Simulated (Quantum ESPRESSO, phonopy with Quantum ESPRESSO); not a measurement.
# ZrO2 (Fm-3m): phonons against volume, part 7 of 8

Aim: how the vibrations of ZrO2 shift with volume, and the expansion that follows.

Quantum ESPRESSO 7.5; DFT LDA, scalar-relativistic, plane waves, GBRV ultrasoft pseudopotentials.

So far. Step 13 (Self-consistent run, V/V0 0.985): The run ends at a pressure of 4.26 GPa. Step 14 (Born charges and dielectric tensor): The Born charges sum to zero within 0.0038 e; the rest is removed before use. Acoustic frequencies in this log differ from zero by the error of the sum rule, which ph.x does not impose.

The database entry behind the starting cell differs from later determinations by our own check (about 0.5 % short), so it need not match the best structure at ambient conditions.

### Step 16. Lattice dynamics at this volume, V/V0 0.985

This step: DFT LDA, scalar-relativistic, plane waves, GBRV ultrasoft pseudopotentials (phonopy with Quantum ESPRESSO 4.10.0 / 7.5).

Wall time 2.5 min (8 threads of Intel Xeon at 2.70GHz, shared host).

Phonopy, LO-TO term from ph.x's tensors. The phonon branches at the labelled points (cm⁻¹):

```csv
point,branch 1,branch 2,branch 3,branch 4,branch 5,branch 6,branch 7,branch 8,branch 9
Γ,0,0,0,282,282,596,596,596,677
halfway,110,110,266,313,313,413,592,592,692
X,-178,147,147,334,334,366,577,577,706
halfway,-137,148,170,340,342,358,573,581,697
U,117,150,214,312,365,376,560,590,675
jump to K,117,150,214,312,365,376,560,590,675
halfway,138,139,230,302,428,506,512,606,643
Γ,0,0,0,282,282,596,596,596,677
halfway,116,116,198,362,362,558,558,561,643
L,133,133,280,423,423,525,530,530,606
halfway,144,212,272,326,335,468,516,621,628
W,153,213,223,269,269,486,486,644,647
halfway,-82,150,189,307,337,390,554,598,689
X,-178,147,147,334,334,366,577,577,706
```

The phonon branches as a text plot (rows in cm⁻¹):

```
    688 |******************          ****                   *****
    651 |                  ***  *****    ****          *****
    614 | ***              ***********       ***********    **
    577 |**  **************        **********       *         ***
    540 |  **              *     **         **********      **
    504 |    *              **  *                 **  ******
    467 |                     **                    ****** *
    430 |     **            **  *               ****        *
    393 |                 **     **          ***    **       *
    356 |         *********                 *        *        ***
    319 |    ********** ***     *  **    ***          *     *****
    283 |**** **           ***** ********       *************
    246 |                  ******            ***       *** **
    209 |    *           *****              *         *  **
    172 |         *    **     ** **        *        **     * ***
    135 |  **   *********************        ********************
     99 |    ***          *      ****    ****
     62 | ***            *         ***  ***
     25 | *                          *  *
    -12 |*                            **
    -49 |
    -85 |                                                    *
   -122 |          **  **                                     *
   -159 |            **                                        **
         Γ           X  U|K            Γ         L        W     X
```

The lowest frequency on the path is -178 cm⁻¹, so the cell is unstable here and gives no valid free energy. The highest zone-centre mode (no LO–TO term) moved by +2.3 % for a volume change of -1.5 %.

The time given is that of the 2 pw.x runs on displaced cells behind this step.

### Step 17. Self-consistent run, V/V0 1.03

A tight ground state at this cell gives the energy of this member; its pressure is the stress at this cutoff, which can carry an offset from the finite basis.

This step: DFT LDA, scalar-relativistic, plane waves, GBRV ultrasoft pseudopotentials (Quantum ESPRESSO 7.5).

System of this step: ZrO2. It takes space group Fm-3m (No. 225, cubic). The conventional cell has a = 5.078 Å, b = 5.078 Å, c = 5.078 Å, α = 90.00°, β = 90.00°, γ = 90.00°. Nearest to Zr lie 8 O at 2.20 Å. O has 4 Zr at 2.20 Å nearest. Farther neighbours and most contacts between anions are not listed.

The input, scf.in:

```
&CONTROL
  calculation = 'scf'
  prefix      = 'x'
  outdir      = './tmp'
  pseudo_dir  = './pseudo'
  tprnfor     = .true.
  tstress     = .true.
/
&SYSTEM
  ibrav       = 0
  nat         = 3
  ntyp        = 2
  ecutwfc     = 45.0
  ecutrho     = 270.0
  occupations = 'fixed'
  nbnd        = 14
/
&ELECTRONS
  conv_thr         = 1.0d-12
  mixing_beta      = 0.7
  electron_maxstep = 100
/
ATOMIC_SPECIES
 Zr     91.2240  Zr.upf
 O      15.9990  O.upf
CELL_PARAMETERS angstrom
     0.000000000    2.539006990    2.539006990
     2.539006990    0.000000000    2.539006990
     2.539006990    2.539006990    0.000000000
ATOMIC_POSITIONS crystal
 Zr     0.000000000   0.000000000   0.000000000
 O      0.250000000   0.250000000   0.250000000
 O      0.750000000   0.750000000   0.750000000
K_POINTS automatic
 8 8 8 0 0 0
```

Run with:

```sh
$ OMP_NUM_THREADS=1 mpirun -n 8 pw.x -nk 8 -in scf.in > scf.out
```

Output:

```text
[banner, memory and clock lines left out]
Program PWSCF v.7.5

     Message from routine setup:
     using ibrav=0 with symmetry is DISCOURAGED, use correct ibrav instead

     G-vector sticks info

     bravais-lattice index     =            0
     lattice parameter (alat)  =       6.7854  a.u.
     unit-cell volume          =     220.9115 (a.u.)^3
     number of atoms/cell      =            3
     number of atomic types    =            2
     number of electrons       =        24.00
[...]
atom    3 type  2   force =     0.00000000    0.00000000    0.00000000

     Total force =     0.000000     Total SCF correction =     0.000000

     Computing stress (Cartesian axis) and pressure

     negative rho (up, down):  6.478E-02 0.000E+00
          total   stress  (Ry/bohr**3)                   (kbar)     P=      -74.89
[...]
0.00000000  -0.00050912   0.00000000            0.00      -74.89        0.00
   0.00000000   0.00000000  -0.00050912            0.00        0.00      -74.89

     XML data file, charge density, pseudopotentials, collected wavefunctions
[key lines of the parts left out:]
!    total energy              =    -164.35762072 Ry
convergence has been achieved in  16 iterations
```

Wall time 5.4 s (8 MPI ranks).

The run ends at a pressure of -7.49 GPa.

### Step 18. Born charges and dielectric tensor

In a polar crystal the Born charges and ε∞ give the long-range dipole term that a finite supercell misses. They are those of this k-mesh and were not tested on a denser one; where the gap is small they converge slowly, and the LO modes with them.

The input, ph.in:

```
phonons
&INPUTPH
  prefix = 'x'
  outdir = './tmp'
  fildyn = 'x.dyn'
  tr2_ph = 1.0d-18
  epsil  = .true.
/
0.000000000 0.000000000 0.000000000
```

scf.in is that of step 17.

Run with:

```sh
$ OMP_NUM_THREADS=1 mpirun -n 8 ph.x -nk 8 -in ph.in > ph.out
```

Output:

```text
[banner, memory and clock lines left out]
Program PHONON v.7.5

     ./tmp/x.save/

     IMPORTANT: XC functional enforced from input :
     Exchange-correlation= PZ
                           (   1   1   0   0   0   0   0)
     Any further DFT definition will be discarded
     Please, verify this is what you really want

     G-vector sticks info

     Check: negative core charge=   -0.000004

     negative rho (up, down):  6.478E-02 0.000E+00
     Reading collected, re-writing distributed wavefunctions in ./tmp/

     Number and degeneracy of irreps per q-point
[...]
freq (    1) =      -0.228773 [THz] =      -7.631059 [cm-1]
     freq (    2) =      -0.228773 [THz] =      -7.631059 [cm-1]
     freq (    3) =      -0.228773 [THz] =      -7.631059 [cm-1]
[...]
freq (    8) =      16.666404 [THz] =     555.931384 [cm-1]
     freq (    9) =      16.666404 [THz] =     555.931384 [cm-1]
 **************************************************************************

     Mode symmetry, O_h (m-3m)  point group:

     freq (   1-   3) =         -7.6  [cm-1]   --> T_1u G_15  G_4- I
     freq (   4-   6) =        231.0  [cm-1]   --> T_1u G_15  G_4- I
     freq (   7-   9) =        555.9  [cm-1]   --> T_2g G_25' G_5+ R
```

The job ended after 52 s (8 MPI ranks; 6.8 min of CPU time).

The Born charges sum to zero within 0.0038 e; the rest is removed before use. Acoustic frequencies in this log differ from zero by the error of the sum rule, which ph.x does not impose.

### Step 19. Forces on a displaced cell

One atom (for the harmonic constants) or a pair of atoms (for the cubic ones) is moved by a few hundredths of an ångström; the forces on all atoms give a column of force constants. The threshold is tight because the forces are small.

System of this step: ZrO2. The structure is orthorhombic, space group Imm2 (No. 44). Conventional cell: a = 7.181 Å, b = 10.156 Å, c = 7.181 Å, α = 90.00°, β = 90.00°, γ = 90.00°. Zr has 8 O at 2.18 to 2.22 Å nearest. Zr has 8 O at 2.20 Å nearest. Nearest to Zr lie 8 O at 2.20 Å. O has 4 Zr at 2.18 to 2.20 Å nearest. Farther neighbours and most contacts between anions are not listed.

The input, disp-00001.in:

```
&CONTROL
  calculation = 'scf'
  prefix      = 'x'
  outdir      = './tmp'
  pseudo_dir  = './pseudo'
  tprnfor     = .true.
  disk_io     = 'none'
/
&SYSTEM
  ibrav       = 0
  nat         = 24
  ntyp        = 2
  ecutwfc     = 45.0
  ecutrho     = 270.0
  occupations = 'fixed'
  nbnd        = 98
/
&ELECTRONS
  conv_thr         = 1.0d-11
  mixing_beta      = 0.7
  electron_maxstep = 100
/
ATOMIC_SPECIES
 Zr     91.2240  Zr.upf
 O      15.9990  O.upf
CELL_PARAMETERS angstrom
     0.000000000    5.078013981    5.078013981
     5.078013981    0.000000000    5.078013981
     5.078013981    5.078013981    0.000000000
ATOMIC_POSITIONS crystal
 Zr     0.002784974   0.000000000   0.000000000
 Zr     0.500000000   0.000000000   0.000000000
 Zr     0.000000000   0.500000000   0.000000000
 Zr     0.500000000   0.500000000   0.000000000
 Zr     0.000000000   0.000000000   0.500000000
 Zr     0.500000000   0.000000000   0.500000000
 Zr     0.000000000   0.500000000   0.500000000
 Zr     0.500000000   0.500000000   0.500000000
 O      0.125000000   0.125000000   0.125000000
 O      0.625000000   0.125000000   0.125000000
 O      0.125000000   0.625000000   0.125000000
 O      0.625000000   0.625000000   0.125000000
 O      0.125000000   0.125000000   0.625000000
 O      0.625000000   0.125000000   0.625000000
 O      0.125000000   0.625000000   0.625000000
 O      0.625000000   0.625000000   0.625000000
 O      0.375000000   0.375000000   0.375000000
 O      0.875000000   0.375000000   0.375000000
 O      0.375000000   0.875000000   0.375000000
 O      0.875000000   0.875000000   0.375000000
 O      0.375000000   0.375000000   0.875000000
 O      0.875000000   0.375000000   0.875000000
 O      0.375000000   0.875000000   0.875000000
 O      0.875000000   0.875000000   0.875000000
K_POINTS automatic
 3 3 3 0 0 0
```

Run with:

```sh
$ OMP_NUM_THREADS=1 mpirun -n 4 pw.x -nk 4 -in disp-00001.in > disp-00001.out
```

Output:

```text
[banner, memory and clock lines left out]
Program PWSCF v.7.5

     Message from routine setup:
     using ibrav=0 with symmetry is DISCOURAGED, use correct ibrav instead

     G-vector sticks info

     bravais-lattice index     =            0
     lattice parameter (alat)  =      13.5709  a.u.
     unit-cell volume          =    1767.2918 (a.u.)^3
     number of atoms/cell      =           24
     number of atomic types    =            2
     number of electrons       =       192.00
[...]
atom    1 type  1   force =    -0.00000000   -0.00739517   -0.00739517
     atom    2 type  1   force =     0.00000000    0.00482733    0.00482733
     atom    3 type  1   force =     0.00236366   -0.00242184    0.00246294
[...]
atom   23 type  2   force =     0.00050159    0.00035365    0.00035365
     atom   24 type  2   force =    -0.00065063    0.00017728    0.00017728

     Total force =     0.015400     Total SCF correction =     0.000004
     Message from routine punch:
     Nothing written, as per user request (disk_io='none')
[key lines of the parts left out:]
!    total energy              =   -1314.86074043 Ry
convergence has been achieved in  18 iterations
```

Run time: 2 min. Hardware: 4 MPI ranks; 8.1 min of CPU time.

### Step 20. Lattice dynamics at this volume, V/V0 1.03

This step: DFT LDA, scalar-relativistic, plane waves, GBRV ultrasoft pseudopotentials (phonopy with Quantum ESPRESSO 4.10.0 / 7.5).

Elapsed: 2.7 min, on 8 threads.

Phonopy, LO-TO term from ph.x's tensors. Phonon branches along the path, in cm⁻¹:

```
    point  branch 1  branch 2  branch 3  branch 4  branch 5  branch 6  branch 7  branch 8  branch 9
        Γ         0         0         0       232       232       556       556       556       642
  halfway        91        91       252       269       269       375       554       554       656
        X      -213       122       122       293       293       347       540       540       668
  halfway      -183       123       144       299       301       339       536       544       660
        U       -59       126       188       285       326       345       522       555       638
jump to K       -59       126       188       285       326       345       522       555       638
  halfway       122       123       209       257       388       468       475       569       609
        Γ         0         0         0       232       232       556       556       556       642
  halfway       103       103       176       319       319       520       520       526       609
        L       114       114       244       385       385       492       492       500       571
  halfway       121       193       238       286       300       433       479       586       592
        W       123       159       172       248       248       451       451       607       610
  halfway      -150       122       166       265       312       358       518       561       651
        X      -213       122       122       293       293       347       540       540       668
```

The phonon branches as a text plot (rows in cm⁻¹):

```
    650 |******************        ********                 *****
    613 |                  ***  ***        ****        *****
    576 |                  ********            ********     **
    540 |******************        **********     ***         ***
    503 |  **              *     **         **********      **
    466 |    *              **  *                 **  ******
    430 |                     **                    *****  *
    393 |     **            **  *               ****        *
    356 |          ***** ***                 ***    **       ****
    319 |         *    ****      **         *        *       ***
    283 |     *************        **      *          **   ******
    246 |*******           ****************     ***********
    209 |    *             ***  *            ***      ***  **
    173 |               ***   ** **         *        *   **  *
    136 |  **      **************  **      *      ***************
     99 |     *****              ****    ************
     63 | ****                     ***  ***
     26 | *                          *  *                   *
    -11 |*                            **
    -48 |                 *
    -84 |
   -121 |                *
   -158 |          **   *                                    *
   -194 |            ***                                      ***
         Γ           X  U|K            Γ         L        W     X
```

The lowest frequency on the path is -213 cm⁻¹, so the cell is unstable here and gives no valid free energy. The highest zone-centre mode (no LO–TO term) moved by -4.4 % for a volume change of +3.0 %.

The time given is that of the 2 pw.x runs on displaced cells behind this step.

### Step 21. Self-consistent run, V/V0 0.97

A tight ground state at this cell gives the energy of this member; its pressure is the stress at this cutoff, which can carry an offset from the finite basis.

This step: DFT LDA, scalar-relativistic, plane waves, GBRV ultrasoft pseudopotentials (Quantum ESPRESSO 7.5).

System of this step: ZrO2. It takes space group Fm-3m (No. 225, cubic). Conventional cell: a = 4.977 Å, b = 4.977 Å, c = 4.977 Å, α = 90.00°, β = 90.00°, γ = 90.00°. Nearest to Zr lie 8 O at 2.16 Å. Nearest to O lie 4 Zr at 2.16 Å. Farther neighbours and most contacts between anions are not listed.

Edit scf.in of step 18 so:

```diff
@@ -26,5 +26,5 @@
 CELL_PARAMETERS angstrom
-     0.000000000    2.539006990    2.539006990
-     2.539006990    0.000000000    2.539006990
-     2.539006990    2.539006990    0.000000000
+     0.000000000    2.488716343    2.488716343
+     2.488716343    0.000000000    2.488716343
+     2.488716343    2.488716343    0.000000000
 ATOMIC_POSITIONS crystal
```

Run with:

```sh
$ OMP_NUM_THREADS=1 mpirun -n 8 pw.x -nk 8 -in scf.in > scf.out
```

Output:

```text
[banner, memory and clock lines left out]
Program PWSCF v.7.5

     Message from routine setup:
     using ibrav=0 with symmetry is DISCOURAGED, use correct ibrav instead

     G-vector sticks info

     bravais-lattice index     =            0
     lattice parameter (alat)  =       6.6510  a.u.
     unit-cell volume          =     208.0429 (a.u.)^3
     number of atoms/cell      =            3
     number of atomic types    =            2
     number of electrons       =        24.00
[...]
atom    3 type  2   force =    -0.00000000   -0.00000000    0.00000000

     Total force =     0.000000     Total SCF correction =     0.000000

     Computing stress (Cartesian axis) and pressure

     negative rho (up, down):  6.422E-02 0.000E+00
          total   stress  (Ry/bohr**3)                   (kbar)     P=       88.28
[...]
-0.00000000   0.00060011  -0.00000000           -0.00       88.28       -0.00
  -0.00000000  -0.00000000   0.00060011           -0.00       -0.00       88.28

     XML data file, charge density, pseudopotentials, collected wavefunctions
[key lines of the parts left out:]
!    total energy              =    -164.35725289 Ry
convergence has been achieved in  17 iterations
```

Run time: 5.5 s. Hardware: 8 MPI ranks; 41 s of CPU time.

The run ends at a pressure of 8.83 GPa.

### Step 22. Born charges and dielectric tensor

In a polar crystal the Born charges and ε∞ give the long-range dipole term that a finite supercell misses. They are those of this k-mesh and were not tested on a denser one; where the gap is small they converge slowly, and the LO modes with them.

ph.in is that of step 18.

scf.in is that of step 21.

Run with:

```sh
$ OMP_NUM_THREADS=1 mpirun -n 8 ph.x -nk 8 -in ph.in > ph.out
```

Output:

```text
[banner, memory and clock lines left out]
Program PHONON v.7.5

     ./tmp/x.save/

     IMPORTANT: XC functional enforced from input :
     Exchange-correlation= PZ
                           (   1   1   0   0   0   0   0)
     Any further DFT definition will be discarded
     Please, verify this is what you really want

     G-vector sticks info

     Check: negative core charge=   -0.000003

     negative rho (up, down):  6.422E-02 0.000E+00
     Reading collected, re-writing distributed wavefunctions in ./tmp/

     Number and degeneracy of irreps per q-point
[...]
freq (    1) =      -0.191893 [THz] =      -6.400855 [cm-1]
     freq (    2) =      -0.191893 [THz] =      -6.400855 [cm-1]
     freq (    3) =      -0.191893 [THz] =      -6.400855 [cm-1]
[...]
freq (    8) =      18.261825 [THz] =     609.148900 [cm-1]
     freq (    9) =      18.261825 [THz] =     609.148900 [cm-1]
 **************************************************************************

     Mode symmetry, O_h (m-3m)  point group:

     freq (   1-   3) =         -6.4  [cm-1]   --> T_1u G_15  G_4- I
     freq (   4-   6) =        298.4  [cm-1]   --> T_1u G_15  G_4- I
     freq (   7-   9) =        609.1  [cm-1]   --> T_2g G_25' G_5+ R
```

Run time: 49 s. Hardware: 8 MPI ranks.

ε∞:

```
5.78 0.00 0.00
0.00 5.78 0.00
0.00 0.00 5.78
```

The Born charges sum to zero within 0.0038 e; the rest is removed before use. Acoustic frequencies in this log differ from zero by the error of the sum rule, which ph.x does not impose.

### Step 23. Forces on a displaced cell

One atom (for the harmonic constants) or a pair of atoms (for the cubic ones) is moved by a few hundredths of an ångström; the forces on all atoms give a column of force constants. The threshold is tight because the forces are small.

System of this step: ZrO2. It takes space group Imm2 (No. 44, orthorhombic). Conventional cell: a = 7.039 Å, b = 9.955 Å, c = 7.039 Å, α = 90.00°, β = 90.00°, γ = 90.00°. Zr has 8 O at 2.14 to 2.17 Å nearest. Nearest to Zr lie 8 O at 2.16 Å. Zr has 8 O at 2.16 Å nearest. Nearest to O lie 4 Zr at 2.14 to 2.16 Å. Farther neighbours and most contacts between anions are not listed.

Edit disp-00001.in of step 19 so:

```diff
@@ -26,7 +26,7 @@
 CELL_PARAMETERS angstrom
-     0.000000000    5.078013981    5.078013981
-     5.078013981    0.000000000    5.078013981
-     5.078013981    5.078013981    0.000000000
+     0.000000000    4.977432686    4.977432686
+     4.977432686    0.000000000    4.977432686
+     4.977432686    4.977432686    0.000000000
 ATOMIC_POSITIONS crystal
- Zr     0.002784974   0.000000000   0.000000000
+ Zr     0.002841251   0.000000000   0.000000000
  Zr     0.500000000   0.000000000   0.000000000
```

Run with:

```sh
$ OMP_NUM_THREADS=1 mpirun -n 4 pw.x -nk 4 -in disp-00001.in > disp-00001.out
```

Output:

```text
[banner, memory and clock lines left out]
Program PWSCF v.7.5

     Message from routine setup:
     using ibrav=0 with symmetry is DISCOURAGED, use correct ibrav instead

     G-vector sticks info

     bravais-lattice index     =            0
     lattice parameter (alat)  =      13.3021  a.u.
     unit-cell volume          =    1664.3428 (a.u.)^3
     number of atoms/cell      =           24
     number of atomic types    =            2
     number of electrons       =       192.00
[...]
atom    1 type  1   force =    -0.00000000   -0.00960772   -0.00960772
     atom    2 type  1   force =    -0.00000000    0.00524620    0.00524620
     atom    3 type  1   force =     0.00257408   -0.00258817    0.00267139
[...]
atom   23 type  2   force =    -0.00004200    0.00086503    0.00086503
     atom   24 type  2   force =    -0.00015328    0.00065099    0.00065099

     Total force =     0.018316     Total SCF correction =     0.000008
     Message from routine punch:
     Nothing written, as per user request (disk_io='none')
[key lines of the parts left out:]
!    total energy              =   -1314.85774504 Ry
convergence has been achieved in  17 iterations
```

The job ended after 95 s (4 MPI ranks).

(Part 7 of 8 ends here.)

[Logs are printed without paths, hosts, clocks, repeated set-up lines and the standing remarks that a program may print on its own settings, such as how far it seeks lower states.]

[Hosts, paths, dates, database ids (printed as entryN), source tags and the programs' standing remarks are cut or masked in the printed files.]

[A step with changed settings may run another functional than the one named; its input shows which.]

[Of the runs on displaced cells, only some may be shown.]
